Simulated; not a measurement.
# The antisite P_B in BP (F-43m) at charge +1, part 2 of 2

Wanted: the geometry of P_B at charge +1 in BP (F-43m), and the states that it brings. We take a cell of 64 host atoms with 1 B taken out and 1 P put in.

Plane-wave PAW DFT, LDA; relaxation and single points of a defect supercell at fixed charge in a uniform background.

So far: The structure; Relaxing the atoms, LDA.

**3. Levels and charges at this geometry**

Level of this step: plane-wave PAW DFT, LDA; single point of a charged defect supercell on the structure relaxed with LDA.

Defect states can disperse in a cell of this size, so the energy is taken again at a 2×2×2 shifted mesh, on the relaxed structure. This run also reports how far each state near the gap is spread, and the spin density at the nuclei.

The sampling is now a 2×2×2 shifted mesh.

File qp1_M1.point/input.yaml:

```yaml
crystal:
  checkpoint: "../qp1_M1.relax_smeared.run"
  host: checkpoint
total_charge: 1
basis:
  ecutwfc: 420
  xc_grid: 2
hamiltonian:
  xc: lda
kpoints:
  mp_grid: { grid: [2, 2, 2], shift: [0.5, 0.5, 0.5] }
magnetization:
  spin_polarized: true
  initial_magnetization: 1
  spin_locking: { lock_magnetization: hard }
scf:
  occupations: { method: fermi_dirac, width: 0.01 }
  max_iter: 100
output:
  forces: true
  eigenvalues: true
  charged_corrections:
    epsilon: 9.31
    static_epsilon: 9.42
    defect_position: [0.5, 0.5, 0.5]
  eigenstates: { localisation: true }
  populations: true
  efg: {}
checkpoint:
  write: "../qp1_M1.point.run"
  compress: false
  write_wavefunctions: false
  write_every: 100000
```

On the command line:

```console
$ dft run input.yaml --threads 4 --pin off --max-ram 9420MiB --backend cpu --events-out ev --progress --plain --runs-dir out
```

Numbers of over 12 decimals in the logs are rounded to 6 here.

The log of the run:

```text
[...]
Warning: at least one further symmetry operation maps every atom of the structure, as the run holds it, onto an atom to within 1.14e-5 (fractional), and is not used: to satisfy it, and what else the atoms miss by up to 2.00e-5, twice [...]
crystal.checkpoint: the structure is that of <dir>, a `relax` run, at its step 5: its result, under lda at a charge of 1 e; 64 atoms read, 0 with a starting moment; no density is read with it (checkpoint.read); crystal.structure_sha256 for this input is
[...]
Crystal: 64 atoms, lattice volume = 724.535 Å³
Basis set: ecut = 420 eV, 14147 PW (Γ), exchange–correlation on 128×128×128 points (8 copies of the dense FFT grid, shifted against one another)
Bands: 193, of which v1, the nominal top of the filled ones, is band 129 counted from 1 (128 counted from 0)
Symmetry: 1 space group operations
[...]
k-points: 4 of 8 (time reversal used)
[...]
Starting moments: Σ|m| = 1 μB on 64 of 64 sites
[...]
SCF iter   1: F=—  HF=-28663.457703 eV  |F-HF|=—  |Δ(HF+E_count)|=         —  Δρ=4.84e-2 (↑4.78e-2 ↓4.84e-2)  dr2=7.69e1  dr2_m=4.88e-3  M=1.000 μB ∫|m|=1.000 μB  β_m=0.30  ethr=3.10e-3  ⟨swp⟩=6.0  Hψ=7098  notcnv=0  defer=363
[...]
spin=Collinear: Resta preconditioning applied to the charge; magnetization (m = ρ↑ − ρ↓) channel mixes plain (no charge-response kernel on spin).
SCF iter   2: F=—  HF=-28647.445008 eV  |F-HF|=—  |Δ(HF+E_count)|=    1.60e1  Δρ=3.18e-2 (↑3.13e-2 ↓3.18e-2)  dr2=3.14e1  dr2_m=3.64e-3  M=1.000 μB ∫|m|=1.000 μB  β_m=0.56  ethr=3.10e-3  ⟨swp⟩=2.5  Hψ=2861  notcnv=0  defer=456
[...]
SCF iter   9: F=-28635.882425 eV  HF=-28635.882425 eV  |F-HF|=1.59e-9  |Δ(HF+E_count)|=   1.12e-8  Δρ=5.08e-7 (↑5.08e-7 ↓3.44e-7)  dr2=5.18e-9  dr2_m=2.54e-10  M=1.000 μB ∫|m|=1.010 μB  ethr=3.89e-11  ⟨swp⟩=18.8  Hψ=11561  notcnv=0
SCF 1 converged in 9 iterations: F = -28635.882425 eV  dr2 = 5.18e-9
[...]
SCF converged after 9 iterations
Stability checked in part: among states of this total moment the steps that led to this state did not find it unstable. No probe was made; neither looks for a lower state of another moment (fixed_total_moment; see scf.lower_state_search)
Magnetization: 1.0000 μB (129.0000 up, 128.0000 down)
Absolute magnetization: 1.0108 μB (∫|ρ↑−ρ↓|, with the PAW one-centre terms)
[...]
Per-site moments (μB) at R_I (Å): [(0.00464787, 0.802785), (0.00134974, 0.800225), (0.0013494, 0.800220), [... 61 left out ...]
Free energy (F): -28635.882425 eV
[...]
Internal energy: -28635.882425 eV  (E = F + TS)
E sigma→0 (E₀):  -28635.882425 eV
Fermi energy:    10.721583 (↑ 10.888588, ↓ 9.963123) eV
[...]
--- Forces (eV/Å), atoms counted from 1 ---
  atom   1  B     -0.00008261     0.00010575    -0.00022181
  atom   2  B     -0.00657956    -0.01895078     0.01883378
  [... 5 atoms left out ...]
  atom   8  P      0.11657078     0.11619028    -0.11596839
  [... 18 atoms left out ...]
  atom  27  B     -0.03529387     0.03510605     0.05060225
  [... 3 atoms left out ...]
  atom  31  P      0.11689376    -0.11628983     0.11630502
  [... 10 atoms left out ...]
  atom  42  B     -0.05050696     0.03496630     0.03486414
  [... 1 atom left out ...]
  atom  44  B      0.03500073    -0.05044042     0.03476167
  [... 1 atom left out ...]
  atom  46  P     -0.11634879    -0.11631212    -0.11601642
  [... 6 atoms left out ...]
  atom  53  P     -0.11598630     0.11578213     0.11660439
  [... 3 atoms left out ...]
  atom  57  P     -0.00038999     0.00031121     0.00051058
  atom  58  B      0.05026515     0.03556395    -0.03569518
  atom  59  B      0.03505050     0.03440567    -0.05042412
  [... 5 atoms left out ...]
  max |Σ_I F_I| component: 1.65e-6 eV/Å
--- PAW observables at the nuclei: V_zz in 10²¹ V/m², potentials from the cell's mean, atoms counted from 1 ---
  [... 14 lines on atoms farther from the defect left out ...]
  atom   8  P  V_zz =    +8.561700   η = 0.0001   by run symmetry: allowed
            electrostatic potential = -1495.913991 V   contact ρ = 15877.256608 e/Å³   contact ρ_s (e/Å³): all electrons +0.278938, valence +0.275291
  [... 36 lines on atoms farther from the defect left out ...]
  atom  27  B  V_zz =    +0.265227   η = 0.0032   by run symmetry: allowed
[...]
atom  31  P  V_zz =    +8.561742   η = 0.0001   by run symmetry: allowed
[...]
atom  42  B  V_zz =    +0.265303   η = 0.0037   by run symmetry: allowed
[...]
atom  44  B  V_zz =    +0.265277   η = 0.0036   by run symmetry: allowed
[...]
atom  46  P  V_zz =    +8.561797   η = 0.0000   by run symmetry: allowed
[...]
atom  53  P  V_zz =    +8.561291   η = 0.0001   by run symmetry: allowed
[...]
atom  57  P  V_zz =    +0.000616   η = 0.9091   by run symmetry: allowed
[...]
atom  58  B  V_zz =    +0.265055   η = 0.0026   by run symmetry: allowed
[...]
atom  59  B  V_zz =    +0.265334   η = 0.0039   by run symmetry: allowed
[...]
--- Charged-cell corrections in eV (Makov–Payne, q = +1.000 e, ε = 9.310 of the electrons, 9.420 with the ions) ---
[...]
E_corr1          = +0.244300  (monopole, q²α_M/2εL)
  F Makov-Payne    = n/a  (the rows are of the electrons' constant alone; dft place-levels tells what screens the charge)
[...]
--- Band table (eV; the first three rows and the last of 8) ---
[...]
[... further k-points left out ...]
--- Löwdin populations: 64 sites ---
  site symbol       q [e]    m [muB]
     0      B      3.7036     0.0123
     1      B      3.7000     0.0046
  [... 5 atoms left out ...]
     7      P      4.2692     0.0620
  [... 18 atoms left out ...]
    26      B      3.7145     0.0039
  [... 3 atoms left out ...]
    30      P      4.2692     0.0620
  [... 10 atoms left out ...]
    41      B      3.7145     0.0039
  [... 1 atom left out ...]
    43      B      3.7145     0.0039
  [... 1 atom left out ...]
    45      P      4.2692     0.0620
  [... 6 atoms left out ...]
    52      P      4.2692     0.0620
  [... 3 atoms left out ...]
    56      P      4.7373     0.1293
    57      B      3.7145     0.0039
    58      B      3.7145     0.0039
  [... 5 atoms left out ...]
  spilling = 0.008705 (of n_electrons = 257.000000)
```

Wall time 2.6 min (4 threads of Arm Neoverse N1, shared host); peak memory 2.9 GiB; 9.7 min of CPU time.

Under LDA at a 2×2×2 shifted mesh the largest force component on this structure is 0.12 eV/Å, so it isn't at rest in these settings.

From eigenstates.tsv, first k-point; energies on the run's zero. The participation number counts the atoms that a state is spread over, of 64; bands count from 0.

| spin | band | energy (eV) | occupation | participation | largest share on | share |
| --- | --- | --- | --- | --- | --- | --- |
| down | 122 | 8.099 | 1.00 | 50.4 | B33 | 0.04 |
| down | 123 | 8.449 | 1.00 | 53.7 | B1 | 0.04 |
| down | 124 | 8.449 | 1.00 | 53.7 | B1 | 0.04 |
| down | 125 | 8.477 | 1.00 | 54.0 | B9 | 0.03 |
| down | 126 | 9.163 | 1.00 | 62.8 | B1 | 0.02 |
| down | 127 | 9.163 | 1.00 | 62.8 | B49 | 0.02 |
| down | 128 | 10.757 | 0.00 | 34.4 | P57 | 0.08 |
| down | 129 | 11.123 | 0.00 | 48.2 | P57 | 0.07 |
| down | 130 | 11.123 | 0.00 | 48.2 | P57 | 0.07 |
| down | 131 | 11.510 | 0.00 | 43.7 | P8 | 0.07 |
| down | 132 | 11.569 | 0.00 | 49.7 | P57 | 0.06 |
| up | 123 | 8.437 | 1.00 | 53.5 | B1 | 0.04 |
| up | 124 | 8.437 | 1.00 | 53.5 | B1 | 0.04 |
| up | 125 | 8.466 | 1.00 | 54.0 | B9 | 0.03 |
| up | 126 | 9.150 | 1.00 | 62.7 | B1 | 0.02 |
| up | 127 | 9.150 | 1.00 | 62.7 | B49 | 0.02 |
| up | 128 | 10.687 | 1.00 | 33.1 | P57 | 0.08 |
| up | 129 | 11.098 | 0.00 | 46.0 | P57 | 0.08 |
| up | 130 | 11.098 | 0.00 | 46.0 | P57 | 0.08 |
| up | 131 | 11.467 | 0.00 | 40.4 | P8 | 0.08 |
| up | 132 | 11.535 | 0.00 | 48.8 | P57 | 0.06 |
| up | 133 | 11.535 | 0.00 | 48.8 | P57 | 0.06 |

Under LDA at the first k-point of a 2×2×2 shifted mesh, the highest filled state is spin up, spread over 33 of 64 atoms, and the lowest empty one, 0.07 eV above it, is spin down, spread over 34 of 64 atoms.

Löwdin populations of the atoms near the centre, and their excess over far atoms of the same element, which can also hold differences between inequivalent host sites (the log counts sites from 0):

| atom | distance from the centre (Å) | electrons | excess |
| --- | --- | --- | --- |
| P57 | 0.01 | 4.737 | 0.526 |
| P46 | 2.17 | 4.269 | 0.058 |
| P31 | 2.17 | 4.269 | 0.058 |
| P53 | 2.18 | 4.269 | 0.058 |
| P8 | 2.18 | 4.269 | 0.058 |
| B59 | 3.20 | 3.714 | 0.011 |
| B42 | 3.20 | 3.714 | 0.011 |
| B58 | 3.21 | 3.714 | 0.011 |

The largest moments in the atoms' spheres: P57 0.06, P46 0.02, P53 0.02, P8 0.02, P31 0.02, B9 0.01 μB.

Isotropic hyperfine couplings from the contact spin densities (Fermi contact term with core polarisation, no dipolar part), the largest:

| atom | isotope | distance from the centre (Å) | contact spin density (e/Å³) | A (MHz) |
| --- | --- | --- | --- | --- |
| P57 | 31P | 0.01 | 4.30 | 1153.5 |
| P46 | 31P | 2.17 | 0.279 | 74.9 |
| P8 | 31P | 2.18 | 0.279 | 74.9 |
| P53 | 31P | 2.18 | 0.279 | 74.9 |
| P31 | 31P | 2.17 | 0.279 | 74.8 |
| B9 | 11B | 6.35 | 0.208 | 44.3 |
| B17 | 11B | 6.34 | 0.208 | 44.3 |
| B33 | 11B | 6.35 | 0.208 | 44.3 |
| B25 | 11B | 4.49 | 0.160 | 34.0 |
| B41 | 11B | 4.49 | 0.160 | 34.0 |

**4. One more run at this charge**

The first relaxation is repeated from another random start, with a change in its input.

File qp1_M1.try0/input.yaml:

```yaml
crystal:
  lattice:
    - [8.98158614, 0.0, 0.0]
    - [0.0, 0.0, -8.98158614]
    - [0.0, 8.98158614, 0.0]
  atoms:
    - { symbol: B, position: [0.0, 0.0, 0.0] }
    - { symbol: B, position: [0.0, 0.25, 0.25] }
[... 5 atom lines left out ...]
    - { symbol: P, position: [0.375, 0.375, 0.375] }
[... 3 atom lines left out ...]
    - { symbol: B, position: [0.25, 0.25, 0.5] }
[... 6 atom lines left out ...]
    - { symbol: B, position: [0.25, 0.5, 0.25] }
[... 8 atom lines left out ...]
    - { symbol: B, position: [0.25, 0.75, 0.5] }
[... 2 atom lines left out ...]
    - { symbol: P, position: [0.375, 0.625, 0.625] }
[... 2 atom lines left out ...]
    - { symbol: B, position: [0.5, 0.25, 0.25] }
[... 11 atom lines left out ...]
    - { symbol: P, position: [0.625, 0.375, 0.625] }
[... 3 atom lines left out ...]
    - { symbol: B, position: [0.5, 0.75, 0.25] }
[... 2 atom lines left out ...]
    - { symbol: P, position: [0.625, 0.625, 0.375] }
[... 3 atom lines left out ...]
    - { symbol: P, position: [0.5, 0.5, 0.5] }
    - { symbol: B, position: [0.5, 0.75, 0.75] }
[... 1 atom line left out ...]
    - { symbol: B, position: [0.75, 0.75, 0.5] }
[... 3 atom lines left out ...]
    - { symbol: P, position: [0.875, 0.875, 0.875] }
  host:
    repeats: [2, 2, 2]
    atoms:
      - { symbol: B, position: [0.0, 0.0, 0.0] }
      - { symbol: B, position: [0.0, 0.5, 0.5] }
      # ... 6 more atoms of the perfect host
total_charge: 1
basis:
  ecutwfc: 420
  xc_grid: 2
hamiltonian:
  xc: lda
kpoints:
  mp_grid: { grid: [1, 1, 1] }
magnetization:
  spin_polarized: true
  initial_magnetization: 1
  spin_locking: { lock_magnetization: hard }
scf:
  occupations: { method: fermi_dirac, width: 0.1 }
  max_iter: 100
output:
  forces: true
  charged_corrections:
    epsilon: 9.31
    static_epsilon: 9.42
    defect_position: [0.5, 0.5, 0.5]
relax:
  f_tol: 0.01
  max_steps: 40
  random_displacement: { amplitude: 0.05, seed: 1460 }
```

The log of the run:

```text
[...]
Crystal: 64 atoms, lattice volume = 724.535 Å³
Basis set: ecut = 420 eV, 14147 PW (Γ), exchange–correlation on 128×128×128 points (8 copies of the dense FFT grid, shifted against one another)
Bands: 193, of which v1, the nominal top of the filled ones, is band 129 counted from 1 (128 counted from 0)
Symmetry: 1 space group operations
k-points: 1
[...]
Starting moments: Σ|m| = 1 μB on 64 of 64 sites
[...]
SCF iter   1: F=—  HF=-28653.454282 eV  |F-HF|=—  |Δ(HF+E_count)|=         —  Δρ=4.96e-2 (↑4.91e-2 ↓4.96e-2)  dr2=8.01e1  dr2_m=3.46e-3  M=1.000 μB ∫|m|=1.000 μB  β_m=0.30  ethr=3.10e-3  ⟨swp⟩=7.0  Hψ=2032  notcnv=0  defer=52
[...]
SCF iter   8: F=-28624.692912 eV  HF=-28624.692912 eV  |F-HF|=1.14e-7  |Δ(HF+E_count)|=   4.45e-7  Δρ=2.62e-6 (↑2.49e-6 ↓2.62e-6)  dr2=2.13e-7  dr2_m=2.69e-9  M=1.000 μB ∫|m|=1.000 μB  ethr=9.73e-10  ⟨swp⟩=5.0  Hψ=1087  notcnv=0
SCF 1 converged in 8 iterations: F = -28624.692912 eV  dr2 = 2.13e-7
[...]
relax step   1: F+E_penalty+E_count = -28624.69291183 eV  Δ(F+E_penalty+E_count) = +0.000e0 eV  max|allowed force component| = 5.329e0 eV/Å  Δτ_max = 0.0000 Å  (8 SCF iters, dr2 threshold 2.50e-6 eV, accepted)
[...]
relax step   2: F+E_penalty+E_count = -28628.45833928 eV  Δ(F+E_penalty+E_count) = -3.765e0 eV  max|allowed force component| = 1.561e0 eV/Å  Δτ_max = 0.1955 Å  (6 SCF iters, dr2 threshold 1.00e-4 eV, accepted)
[...]
[... 10 atoms left out ...]
  atom  42  B      0.00135960     0.00046934     0.00045154
  [... 1 atom left out ...]
  atom  44  B      0.00109137     0.00223053     0.00055090
  [... 1 atom left out ...]
  atom  46  P     -0.00598003    -0.00766867    -0.00664566
  [... 6 atoms left out ...]
  atom  53  P     -0.00726683     0.00779561     0.00777830
  [... 3 atoms left out ...]
  atom  57  P     -0.00083066     0.00044793    -0.00235508
[...]
max |Σ_I F_I| component: 5.88e-6 eV/Å
--- Charged-cell corrections in eV (Makov–Payne, q = +1.000 e, ε = 9.420) ---
[...]
E_corr1          = +0.241448  (monopole, q²α_M/2εL)
[...]
--- Band table (eV) ---
[...]
--- Relaxed structure (5 steps of the walk, 5 accepted, 0 SCFs on fresh bases) ---
  F+E_penalty+E_count = -28629.12295698 eV   max|allowed force component| = 7.796e-3 eV/Å
  atoms:
    - { symbol: B, position: [-0.000490, -0.000458, -0.000144] }
    - { symbol: B, position: [-0.000650, 0.249456, 0.249789] }
[...]
- { symbol: P, position: [0.359859, 0.359875, 0.360222] }
[...]
- { symbol: B, position: [0.246818, 0.246852, 0.501119] }
[...]
- { symbol: B, position: [0.246832, 0.500768, 0.247179] }
[...]
- { symbol: B, position: [0.246830, 0.498282, 0.752551] }
[...]
- { symbol: P, position: [0.359856, 0.639188, 0.639519] }
    [... 10 atoms left out ...]
    - { symbol: B, position: [0.498270, 0.246846, 0.752555] }
    [... 1 atom left out ...]
    - { symbol: B, position: [0.752185, 0.246848, 0.498628] }
    [... 1 atom left out ...]
    - { symbol: P, position: [0.639163, 0.359876, 0.639533] }
    [... 6 atoms left out ...]
    - { symbol: P, position: [0.639183, 0.639204, 0.360191] }
    [... 3 atoms left out ...]
    - { symbol: P, position: [0.499526, 0.499532, 0.499855] }
    [... 7 atoms left out ...]
[key lines of the parts left out:]
SCF converged after 2 iterations
Magnetization: 1.0000 μB (129.0000 up, 128.0000 down)
Free energy (F): -28629.122957 eV
Fermi energy:    10.266251 (↑ 10.446779, ↓ 10.036838) eV
```

The job ended after 44 s (4 threads; peak memory 1 GiB; 2.8 min of CPU time).

The run converged with other settings, drawn as a test and not checked for convergence; the results below rest on the first set.

What was changed: wide smearing.

Its energy stands 0.032 eV below that of the sound run, in free energy, which holds the smearing's entropy term.

From the caveats of place-levels on the LDA run of this state at a 2×2×2 shifted mesh, each cut to its opening words:

- charge +1 (1 μB): how wide its charge is, is not read beside other atoms or cores, and a band state would take no correction

**5. Summary of results**

```json
{"charge": "+1", "total moment": "1.00 μB, locked in the input", "energy gained in the first finished relaxation of this state as set up": "3.83 eV, from the randomly displaced start", "largest displacement from the ideal sites": "0.23 Å", "neighbours of P57": "P 2.17, P 2.17, P 2.17, P 2.17, B 3.21, B 3.21, B 3.21, B 3.21, B 3.21, B 3.21, B 3.21, B 3.21, B 3.21, B 3.21 Å", "move of P57 off its site": "0.00 Å", "highest filled state at the first k-point": "spin up, spread over 33 of 64 atoms", "lowest empty state at the first k-point": "0.07 eV above it, spin down, spread over 34 of 64 atoms"}
```

In words: At charge +1 the cell relaxes by 3.83 eV from its start (a figure that depends in part on that start) in its first finished relaxation; after the last one (LDA) atoms stand up to 0.23 Å from the ideal sites; at the first k-point the highest filled state is spread over 33 of 64 atoms and the lowest empty one lies 0.07 eV above it. place-levels (LDA) holds charge +1 at 1 μB, and puts (+1/0) at 0.88 eV above the valence top, with a gap of 1.14 eV. The energy fell by 3.830 eV from the randomly displaced start; against the sites as typed, P53 ends farthest off, by 0.23 Å, once the mean shift is taken out. Against a neutral run at the same places, place-levels reads the difference in charge as wide (2.61 Å where it is widest against the cell, wide from 1.56 Å); the carrier so read can be that of either run. Under LDA the spin or a carrier reads as spread out; as far as it is, those hyperfine couplings shrink as the cell grows and aren't those of a centre alone. Keep in mind: the images are only 9.0 Å apart; LDA makes the gap too small and tends to spread out bound carriers; force components of up to 0.12 eV/Å remain in a run at the final settings.

[Logs are printed without paths, hosts, clocks, repeated set-up lines and the standing remarks that a program may print on its own settings, such as how far it seeks lower states.]

[Hosts, paths, dates, database ids (printed as entryN), source tags and the programs' standing remarks are cut or masked in the printed files.]

[A defect's name tells the site on which it was built; relaxed atoms can leave that site.]

[For some hosts the program warned that the k-mesh of the response run may be too coarse for force constants and the static dielectric constant; such warnings are not shown here.]
